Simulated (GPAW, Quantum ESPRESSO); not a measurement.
**Near-edge structure at the Ni L₃ edge of NiS (P6_3mc)**

What does one-electron theory with a core hole give for the Ni L₃ edge of NiS (P6_3mc)?

Calculated with GPAW 26.7.0; X-ray absorption from dipole matrix elements to empty bands, plane-wave PAW PBE.

### 1. The structure

It takes space group P6_3mc (No. 186, hexagonal). Conventional cell: a = 3.446 Å, b = 3.446 Å, c = 5.405 Å, α = 90.00°, β = 90.00°, γ = 120.00°. Nearest to Ni lie 6 S at 2.33 to 2.48 Å. Nearest to S lie 6 Ni at 2.33 to 2.48 Å. Farther neighbours and most contacts between anions are not listed.

As a file:

```xyz
4
Lattice="3.4456 0.0000 0.0000 -1.7228 2.9840 0.0000 0.0000 0.0000 5.4050" Properties=species:S:1:pos:R:3 pbc="T T T"
Ni    0.0000    0.0000    2.7025
Ni    0.0000    0.0000    0.0000
S     1.7228    0.9947    4.1889
S     0.0000    1.9893    1.4864
```

### 2. The field without a hole

A plain self-consistent run shows whether there is a gap and which moments survive; both decide the set-up of the core-hole run.

Input file scf.py:

```python
import numpy as np
from ase import Atoms
from ase.parallel import parprint, paropen
from gpaw import GPAW, PW, FermiDirac, Mixer, MixerDif, setup_paths
from gpaw.test import gen
setup_paths.insert(0, '.')
gen('Ni', name='nch2p', xcname='PBE', corehole=(2, 1, 0), write_xml=True)
from gpaw.mpi import world
world.barrier()

atoms = Atoms('Ni2S2',
    cell=[[3.4456, 0, 0],
     [-1.7228, 2.98397713, 0],
     [0, 0, 5.405]],
    scaled_positions=[[0, 0, 0.5],
     [0, 0, 0],
     [0.66666667, 0.33333333, 0.775],
     [0.33333333, 0.66666667, 0.275]],
    magmoms=[2.0, -2.0, 0.0, 0.0],
    pbc=True)
atoms.calc = calc = GPAW(legacy_gpaw=True, mode=PW(500, force_complex_dtype=True), xc='PBE', setups={0: 'nch2p'},
    kpts={'size': (8, 8, 5), 'gamma': True}, occupations=FermiDirac(0.05),
    charge=0, mixer=MixerDif(0.05, 8, 50), maxiter=150,
    convergence={'density': 0.0001, 'eigenstates': 1e-6}, txt='scf.txt')
energy = atoms.get_potential_energy() + calc.get_reference_energy()
ef = calc.get_fermi_level()
out = dict(energy=energy, fermi=ef, forces=atoms.get_forces().tolist(), magmoms=atoms.get_magnetic_moments().tolist())
parprint(f'all-electron energy {energy:.4f} eV, Fermi level {ef:.4f} eV')
ev = np.array([[calc.get_eigenvalues(k, s) for k in range(len(calc.get_ibz_k_points()))] for s in range(calc.get_number_of_spins())])
out['homo'], out['lumo'], out['counts'] = ev[ev < ef].max(), ev[ev > ef].min(), sorted(set((ev < ef).sum((0, 2)).tolist()))
out['filled'] = (ev[:, 0] < ef).sum(1).tolist()
import json
with paropen('out.json', 'w') as f:
    json.dump(out, f)
```

Started as:

```bash
$ OMP_NUM_THREADS=1 mpirun -n 4 gpaw python scf.py
```

Numbers of over 12 decimals in the logs are rounded to 6 here.

Log:

```text
Input parameters:
  convergence: {density: 0.0001,
                eigenstates: 1e-06}
  kpts: {gamma: True,
         size: (8, 8, 5)}
  maxiter: 150
  mixer: {backend: pulay,
          beta: 0.05,
          method: difference,
          nmaxold: 8,
          weight: 50}
  mode: {ecut: 500.0,
         force_complex_dtype: True,
         name: pw}
  occupations: {fixmagmom: False,
                name: fermi-dirac,
                width: 0.05}
  setups: {0: nch2p}
  xc: PBE

Initialize ...

[... PAW data sets ...]

Reference energy: -104451.237336  # eV

Spin-polarized calculation.
Initial magnetic moment: 0.000000

[... convergence settings ...]
Symmetries present (total): 6
  [... symmetry matrices ...]

320 k-points: 8 x 8 x 5 Monkhorst-Pack grid + [1/16,1/16,0.000000]
40 k-points in the irreducible part of the Brillouin zone
       k-points in crystal coordinates                weights
   0:     0.00000000    0.00000000    0.00000000          1/320
   1:     0.00000000    0.00000000    0.20000000          2/320
   2:     0.00000000    0.00000000    0.40000000          2/320
   3:     0.12500000    0.00000000   -0.40000000          6/320
   4:     0.12500000    0.00000000   -0.20000000          6/320
   5:     0.12500000    0.00000000    0.00000000          6/320
   6:     0.12500000    0.00000000    0.20000000          6/320
   7:     0.12500000    0.00000000    0.40000000          6/320
   8:     0.25000000   -0.12500000    0.00000000          6/320
   9:     0.25000000   -0.12500000    0.20000000         12/320
          ...
  39:     0.50000000    0.50000000    0.40000000          6/320

Wave functions: Plane wave expansion
  Cutoff energy: 500.000 eV
  Number of coefficients (min, max): 1400, 1430
  Pulay-stress correction: 0.000000 eV/Ang^3 (de/decut=0.000000)
  Using FFTW library
  Wavefunction extrapolation:
    Improved wavefunction reuse through dual PAW basis

Occupation numbers: Fermi-Dirac:
  width: 0.0500  # eV

Eigensolver
   Davidson(niter=2)

Densities:
  Coarse grid: 18*18*28 grid
  Fine grid: 36*36*56 grid
  Total Charge: 0.000000

Density mixing:
  Method: difference
  Backend: pulay
  Linear mixing parameter: 0.05
  old densities: 8
  Width of damping distribution: 1.1
  Damping of long wavelength oscillations: 50

[... Hamiltonian set-up ...]
Number of atoms: 4
Number of atomic orbitals: 32
Number of bands in calculation: 31
Number of valence electrons: 44
Bands to converge: occupied

... initialized

Initializing position-dependent things.

Density initialized from atomic densities
Creating initial wave functions:
  31 bands from LCAO basis set

            S

       NiS

       Ni

Atomic positions and initial magnetic moments

Positions:
   0 Ni     0.000000    0.000000    2.702500    ( 0.0000,  0.0000,  2.0000)
   1 Ni     0.000000    0.000000    0.000000    ( 0.0000,  0.0000, -2.0000)
   2 S      1.722800    0.994659    4.188875    ( 0.0000,  0.0000,  0.0000)
   3 S     -0.000000    1.989318    1.486375    ( 0.0000,  0.0000,  0.0000)

Unit cell:
           periodic     x           y           z      points  spacing
  1. axis:    yes    3.445600    0.000000    0.000000    18     0.1658
  2. axis:    yes   -1.722800    2.983977    0.000000    18     0.1658
  3. axis:    yes    0.000000    0.000000    5.405000    28     0.1930

  Lengths:   3.445600   3.445600   5.405000
  Angles:   90.000000  90.000000 120.000000

Effective grid spacing dv^(1/3) = 0.1830

iter:   1   -23.507338                   -0.0000
iter:   2   -23.914529   -0.40  -1.43    +0.0000
iter:   3   -23.708159   -0.83  -1.50    -0.0000
iter:   4   -23.613879   -2.18  -1.66    -0.0000
iter:   5   -23.722361   -2.11  -1.72    -0.0000
iter:   6   -23.664616   -2.21  -2.09    -0.0000
iter:   7   -23.689707   -2.44  -2.38    -0.0000
iter:   8   -23.647644   -2.90  -2.24    -0.0000
iter:   9   -23.647719   -4.46  -3.10    -0.0000
iter:  10   -23.647785c  -4.92  -3.28    -0.0000
iter:  11   -23.648103c  -5.33  -3.86    -0.0000
iter:  12   -23.648443c  -5.26  -3.77    -0.0000
iter:  13   -23.648721c  -5.22  -3.83    -0.0000
iter:  14   -23.649454c  -4.32  -3.68    +0.0000
iter:  15   -23.650149c  -4.74  -3.37    +0.0000
iter:  16   -23.649199c  -4.35  -3.07    +0.0000
[...]
iter:  27   -23.649762c  -5.78  -3.29    -0.0000
iter:  28   -23.649396c  -5.11  -3.17    -0.0000
iter:  29   -23.649458c  -6.32c -3.60    -0.0000
iter:  30   -23.649454c  -7.50c -3.44    -0.0000
iter:  31   -23.649399c  -6.16c -3.44    +0.0000
iter:  32   -23.649344c  -5.25  -3.60    -0.0000
iter:  33   -23.649345c  -6.97c -4.15c   -0.0000

Converged after 33 iterations.

Dipole moment: (-0.000001, 0.000001, 0.440905) |e|*Ang

Total magnetic moment: (0.000000, 0.000000, -0.000003)
Local magnetic moments:
   0 Ni ( 0.000000,  0.000000,  0.151208)
   1 Ni ( 0.000000,  0.000000, -0.151207)
   2 S  ( 0.000000,  0.000000, -0.004952)
   3 S  ( 0.000000,  0.000000,  0.004949)

Energy contributions relative to reference atoms: (reference = -104451.237336)

Kinetic:        +25.859699
Potential:      -20.701016
External:        +0.000000
XC:             -29.112740
Entropy (-ST):   -0.018127
Local:           +0.313775
SIC:             +0.000000
--------------------------
Free energy:    -23.658408
Extrapolated:   -23.649345

Spin contamination: 0.181940 electrons
Showing only first 2 kpts
                      Up                     Down
 Kpt  Band  Eigenvalues  Occupancy  Eigenvalues  Occupancy
  0    20      7.44225    1.00000      7.44224    1.00000
  0    21      7.89498    0.99983      7.89498    0.99983
  0    22      9.86777    0.00000      9.86777    0.00000
  0    23      9.86778    0.00000      9.86778    0.00000

  1    20      7.69601    1.00000      7.69601    1.00000
  1    21      7.69607    1.00000      7.69607    1.00000
  1    22      9.71754    0.00000      9.71754    0.00000
  1    23      9.71755    0.00000      9.71755    0.00000

Fermi level: 8.32788

No gap
No difference between direct/indirect transitions

Forces in eV/Ang:
  0 Ni    0.00000    0.00000    0.32867
  1 Ni    0.00000   -0.00000    0.32865
  2 S     0.00000    0.00000   -0.32058
  3 S     0.00000   -0.00000   -0.32075
Scalar-relativistic atomic PBE calculation for Ni (Nickel, Z=28)
Core hole in 2p state (2p occupation: 6.0)
600 radial gridpoints.
|------------------------------------------------|
|------------------------------------------------|
[... the atom generator's iteration count ...]

Energy contributions:
-------------------------
Kinetic:    +1540.929779
XC:           -63.221932
Potential:  -2997.953785
-------------------------
Total:      -1520.245939

state      eigenvalue         ekin         rmax
-----------------------------------------------
1s^2.0 :  -301.662818   390.204282        0.035
2s^2.0 :   -36.071156    72.699164        0.205
2p^6.0 :   -31.042670    70.832382        0.165
3s^2.0 :    -4.079976    15.945930        0.639
3p^6.0 :    -2.623679    13.987349        0.647
3d^8.0 :    -0.326137     8.968058        0.630
4s^2.0 :    -0.207324     1.284088        2.237
4p^0.0 :    -0.045048     0.515423        3.183
-----------------------------------------------
(units: Bohr and Hartree)

Generating PAW setup
Kinetic energy of the core from tauc = 1395.318382
Cutoffs:
rc(s)=2.200
rc(p)=2.280
rc(d)=2.150
rc(vbar)=2.220
rc(comp)=2.180
rc(nct)=2.280

Kinetic energy of the core states: 1382.693043
Charge: 0.0
Core electrons: 12.0
Valence electrons: 16.0
Pseudo-core charge: 0.042185
Shape function alpha=2.104
Pseudo-electron charge 4.261557
state    eigenvalue         norm
--------------------------------
4s(2) :    -0.207324     1.058068
*s    :     0.792676
3p(6) :    -2.623679     0.051383
4p(0) :    -0.045048     1.003472
3d(8) :    -0.326137     0.224367
*d    :     0.673863
--------------------------------

Diagonalizing with gridspacing h=0.050

state   all-electron     PAW
-------------------------------
4s:      -0.207324    -0.207563
3p:      -2.623679    -2.624413
3d:      -0.326137    -0.326889
*f:                    0.070702
-------------------------------
all-electron energy -104474.8867 eV, Fermi level 8.3279 eV
```

The job ended after 37 s (4 MPI ranks of Arm Neoverse V2, shared host; peak memory 0.24 GiB).

The mesh shows no gap, so the system is treated as a metal and the core electron is put at the Fermi level (neutral cell).

### 3. Supercell without a hole, the energy reference

The photon energy needs a difference of total energies, so the cell and mesh of the coming hole run are first run without a hole.

Changes to scf.py since step 2:

```diff
@@ -10,14 +10,22 @@
 
-atoms = Atoms('Ni2S2',
-    cell=[[3.4456, 0, 0],
-     [-1.7228, 2.98397713, 0],
-     [0, 0, 5.405]],
-    scaled_positions=[[0, 0, 0.5],
+atoms = Atoms('Ni6S6',
+    cell=[[-5.1684, 2.98397713, 0],
+     [-5.1684, -2.98397713, 0],
+     [3.4456, 0, 5.405]],
+    scaled_positions=[[0.16666667, 0.16666667, 0.5],
+     [0.5, 0.5, 0.5],
+     [0.83333333, 0.83333333, 0.5],
      [0, 0, 0],
-     [0.66666667, 0.33333333, 0.775],
-     [0.33333333, 0.66666667, 0.275]],
-    magmoms=[2.0, -2.0, 0.0, 0.0],
+     [0.33333333, 0.33333333, 0],
+     [0.66666667, 0.66666667, 0],
+     [0.25833333, 0.925, 0.775],
+     [0.59166667, 0.25833333, 0.775],
+     [0.925, 0.59166667, 0.775],
+     [0.425, 0.75833333, 0.275],
+     [0.75833333, 0.09166667, 0.275],
+     [0.09166667, 0.425, 0.275]],
+    magmoms=[2.0, 2.0, 2.0, -2.0, -2.0, -2.0, 0.0, 0.0, 0.0, 0.0, 0.0, 0.0],
     pbc=True)
 atoms.calc = calc = GPAW(legacy_gpaw=True, mode=PW(500, force_complex_dtype=True), xc='PBE', setups={0: 'nch2p'},
-    kpts={'size': (8, 8, 5), 'gamma': True}, occupations=FermiDirac(0.05),
+    kpts={'size': (4, 4, 4), 'gamma': True}, occupations=FermiDirac(0.1),
     charge=0, mixer=MixerDif(0.05, 8, 50), maxiter=150,
```

Log:

```text
Input parameters:
  convergence: {density: 0.0001,
                eigenstates: 1e-06}
  kpts: {gamma: True,
         size: (4, 4, 4)}
  maxiter: 150
  mixer: {backend: pulay,
          beta: 0.05,
          method: difference,
          nmaxold: 8,
          weight: 50}
  mode: {ecut: 500.0,
         force_complex_dtype: True,
         name: pw}
  occupations: {fixmagmom: False,
                name: fermi-dirac,
[...]
*s    :     0.792676
3p(6) :    -2.623679     0.051383
4p(0) :    -0.045048     1.003472
3d(8) :    -0.326137     0.224367
*d    :     0.673863
--------------------------------

Diagonalizing with gridspacing h=0.050

state   all-electron     PAW
-------------------------------
4s:      -0.207324    -0.207563
3p:      -2.623679    -2.624413
3d:      -0.326137    -0.326889
*f:                    0.070702
-------------------------------
all-electron energy -313424.6133 eV, Fermi level 8.3143 eV
[key lines of the parts left out:]
Converged after 26 iterations.
Dipole moment: (-1.817675, -0.000019, 1.322652) |e|*Ang
Free energy:    -71.055920
Fermi level: 8.31430
```

Run time: 4.1 min. Hardware: 4 MPI ranks; peak memory 0.58 GiB.

Reference energy: -313424.613 eV with the cores included.

(Continued in part 2 of 2.)

[Banner, clock and machine lines of the logs are left out without a mark of their own.]

[Logs are printed without paths, hosts, clocks, repeated set-up lines and the standing remarks that a program may print on its own settings, such as how far it seeks lower states.]

[Hosts, paths, dates, database ids (printed as entryN), source tags and the programs' standing remarks are cut or masked in the printed files.]

[Lists of maxima count a maximum above −3 eV only where it reaches 4 % of the highest in the window and stands out from its surroundings by 2 % of it (1.5 % where it reaches 55 %); shoulders and weaker maxima are passed over, and of the rest the first, up to two pre-edge ones and the few strongest are named.]

[This study's Quantum ESPRESSO runs used version 7.5.]
